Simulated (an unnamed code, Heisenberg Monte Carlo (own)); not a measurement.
# NiSe (Sederholmite): checking a spin model with pencil and paper

Given the computed couplings of NiSe (Sederholmite), work out by hand what they imply, and check the program's own numbers.

Main program and level: unnamed code; PBEsol with U = 4.8 eV on Ni d; plane-wave spin-polarised DFT, collinear, default PAW files, exchange couplings from one run's states.

In doubt: couplings from runs with rigid moments are approximate, which bears on exchange couplings and what follows from them.

**1. The structure**

The structure is hexagonal, space group P6_3/mmc (No. 194). Conventional cell: a = 3.661 Å, b = 3.661 Å, c = 5.356 Å, α = 90.00°, β = 90.00°, γ = 120.00°. Ni has 6 Se at 2.50 Å and 2 Ni at 2.68 Å nearest. Se has 6 Ni at 2.50 Å nearest. Farther neighbours and most contacts between anions are not listed.

**2. The couplings**

Input file input.yaml:

```yaml
crystal:
  lattice:
    - [3.6613, 0.0, 0.0]
    - [-1.83065, 3.1707788109, 0.0]
    - [0.0, 0.0, 5.3562]
  atoms:
    - { symbol: Ni, position: [0.0, 0.0, 0.0], spin: 1.1 }
    - { symbol: Ni, position: [0.0, 0.0, 0.5], spin: -1.1 }
    - { symbol: Se, position: [0.3333333333, 0.6666666667, 0.25] }
    - { symbol: Se, position: [0.6666666667, 0.3333333333, 0.75] }
magnetization:
  spin_polarized: true
kpoints:
  mp_grid: { grid: [8, 8, 4] }
  band_path:
    path:
      - [0.0, 0.0, 0.0]
      - [0.5, 0.0, 0.0]
      - [0.3333333333, 0.3333333333, 0.0]
      - [0.0, 0.0, 0.0]
      - [0.0, 0.0, 0.5]
      - [0.5, 0.0, 0.5]
      - [0.3333333333, 0.3333333333, 0.5]
    npoints: 11
hamiltonian:
  xc: pbesol
  hubbard:
    sites: [{ species: Ni, l: d, u_eff: 4.8, starting_ns: occupation_matrices }]
scf:
  occupations: { method: fermi_dirac, width: 0.1 }
  lower_state_search: "off"
output:
  write_bands: true
  eigenstates:
    nscf_kmesh: { grid: [10, 10, 6] }
    top_band: c68
    exchange_couplings: { magnetic: [{ species: Ni }], moments: constrained }
checkpoint:
  read: ground.run
```

Started as:

```
$ dft run input.yaml --threads 2 --pin off --max-ram 5120MiB --backend cpu --events-out ev --progress --plain --runs-dir out
```

Numbers of over 12 decimals in the logs are rounded to 6 here.

The log of the run:

```text
[...]
k-point 1 ↑: bands = [... 30 lower, 11.2992, 12.6928, 13.3001, 13.3001, 15.3129, 15.3129, 17.3854, 18.1634, ... 5 higher]
  k-point 2 ↑: bands = [... 30 lower, 11.0395, 11.3125, 13.7282, 13.7282, 15.2188, 15.2188, 18.3404, 18.4768, ... 5 higher]
  k-point 34 ↓: bands = [... 30 lower, 10.8110, 10.8455, 12.1010, 12.2360, 15.3723, 15.5784, 18.9632, 19.0177, ... 5 higher]
Occupation matrices written to <dir>
[key lines of the parts left out:]
SCF converged after 16 iterations
Magnetization: 0.0000 μB (34.0000 up, 34.0000 down)
Free energy (F): -22455.640134 eV
Fermi energy:    13.929470 eV
```

The job ended after 20 min (2 threads of Arm Neoverse V1, shared host; peak memory 2.1 GiB).

This run about the antiferromagnetic state, at constrained moments, gave the couplings below. The convention is E = −Σ J_ij e_i·e_j over ordered pairs of unit vectors, so every pair counts twice and J > 0 favours parallel moments. The Ni atoms that carry the moments see the same couplings, so one of them stands for all; s is +1 for neighbours whose moment is parallel in this state and −1 for opposed ones.

| distance (Å) | neighbours z | s | J (meV) |
| --- | --- | --- | --- |
| 2.68 | 2 | -1 | -5.47 |
| 3.66 | 6 | +1 | 1.33 |
| 4.54 | 12 | -1 | -5.89 |
| 5.36 | 2 | +1 | -0.49 |
| 6.34 | 6 | +1 | -0.131 |
| 6.49 | 12 | +1 | 0.62 |
| 6.88 | 12 | -1 | -0.0804 |
| 7.32 | 6 | +1 | -0.25 |
| 7.80 | 12 | -1 | -0.0723 |
| 8.03 | 2 | -1 | -0.304 |
| 8.30 | 6 | +1 | 0.49 |
| 8.30 | 6 | +1 | -2.48 |
| 8.83 | 12 | -1 | -0.049 |
| 9.07 | 12 | +1 | 0.415 |

Shells beyond 9.07 Å are left out: from this cut on the running sum stays, over the next shells, within 2.5 % of the sum out to 11.0 Å, so closeness to the program's value is partly built in; the exercise shows the formula.

**3. The molecular field**

Replace the neighbours of one spin by their thermal mean, ⟨e_j⟩ = s_j m ẑ. Since each pair enters the energy twice, the spin feels E = −h e_z with h = 2 J₀ m and J₀ = Σ z s J. A classical unit vector in this field has m = L(h/k_BT), and the Langevin function starts as L(x) ≈ x/3. A solution with m ≠ 0 first appears where 2 J₀/(3 k_BT) = 1.

| distance (Å) | z × s × J | term (meV) | running J₀ (meV) | 2 J₀/3k_B (K) |
| --- | --- | --- | --- | --- |
| 2.68 | 2 × (-1) × (-5.47) | 10.9 | 10.9 | 84.6 |
| 3.66 | 6 × (+1) × (1.33) | 7.98 | 18.9 | 146 |
| 4.54 | 12 × (-1) × (-5.89) | 70.7 | 89.6 | 693 |
| 5.36 | 2 × (+1) × (-0.49) | -0.98 | 88.6 | 686 |
| 6.34 | 6 × (+1) × (-0.131) | -0.786 | 87.8 | 680 |
| 6.49 | 12 × (+1) × (0.62) | 7.44 | 95.3 | 737 |
| 6.88 | 12 × (-1) × (-0.0804) | 0.965 | 96.2 | 745 |
| 7.32 | 6 × (+1) × (-0.25) | -1.5 | 94.7 | 733 |
| 7.80 | 12 × (-1) × (-0.0723) | 0.868 | 95.6 | 740 |
| 8.03 | 2 × (-1) × (-0.304) | 0.608 | 96.2 | 744 |
| 8.30 | 6 × (+1) × (0.49) | 2.94 | 99.2 | 767 |
| 8.30 | 6 × (+1) × (-2.48) | -14.9 | 84.3 | 652 |
| 8.83 | 12 × (-1) × (-0.049) | 0.588 | 84.9 | 657 |
| 9.07 | 12 × (+1) × (0.415) | 4.98 | 89.8 | 695 |

With k_B = 0.08617 meV/K: T = 2 × 89.84 / (3 × 0.08617) = 695 K. The program, summing all shells, gives 698 K.

**4. Energies of other orders**

The energy of a collinear order is −Σ z s J a spin, with the signs s of that order. Summed by program over every pair out to 11.0 Å, against the free energies of self-consistent runs at a smearing of 0.1 eV (meV a magnetic atom, above «antiferro +−»; q in fractions of the reciprocal vectors of the smallest cell):

| typed order | from the couplings | self-consistent | largest moment (μB) |
| --- | --- | --- | --- |
| antiferro q=(0,1/2,0) +−+− | 74.8 | 79.1 | 1.02 |
| antiferro q=(0,0,1/2) +−+− | 83.6 | 105 | 1.10 |
| antiferro q=(0,1/2,1/2) +−+− | 98.0 | 112 | 1.03 |
| antiferro q=(0,1/2,0) +−−+ | 99.2 | 131 | 1.01 |

**5. Outcome**

| Property | Result |
| --- | --- |
| J₀ from the table | 89.8 meV |
| mean-field temperature by hand | 695 K |
| mean-field temperature of the program | 698 K |

The table gives J₀ = 89.8 meV and a mean-field temperature of 695 K, 0.35 % from the program's value. Summed by distance, the neighbours at 4.54 Å support the order most, with 70.7 meV. The negative terms, 4 of 14, work against the order and lower J₀ by 18.1 meV together. The couplings miss the energies of the other orders by up to 25 %; leaving out the last 1 Å of pairs moves the sums by up to 1.03 meV. Fluctuations lower the estimate: 576 K by Tyablikov, 547 K by Monte Carlo (own code), smoothed heat-capacity peak and 602 K by its susceptibility peak, against 698 K in mean field.

**Limits.** Couplings at another state differ pair by pair by 32 % of their summed size (both at rigid moments); this tests the other formula, not the couplings tabled. In sibling runs with other settings (the kind of rotation and the Hubbard U; 6 of 6 at rigid moments) the mean-field temperature, where this order stays the lowest by its couplings, runs from 418 to 720 K. This exercise is set only for crystals whose listed pairs give the program's mean-field value within 4 %, so that agreement is no test of the method. Temperatures are for classical spins of fixed length. The cell is a database entry; whether it is the phase that this substance takes at low temperature was not checked, so the results belong to this structure alone. The program's own search for lower states was off in the run that this rests on. This state has no gap, for one spin at least. Whether the real crystal is a metal was not checked: correlation or a distortion that this level or cell lacks can open a gap in such compounds, and a U can create order in a metal.

[Logs and program files are shortened in this print: banners, set-up blocks, solver, clock and traceback lines can be left out without a mark of their own.]

[Logs are printed without paths, hosts, clocks, repeated set-up lines and the standing remarks that a program may print on its own settings, such as how far it seeks lower states.]

[Hosts, paths, dates, database ids (printed as entryN), source tags and the programs' standing remarks are cut or masked in the printed files.]

[Where a cell is said to come from a database of computed structures, the database is the Materials Project.]
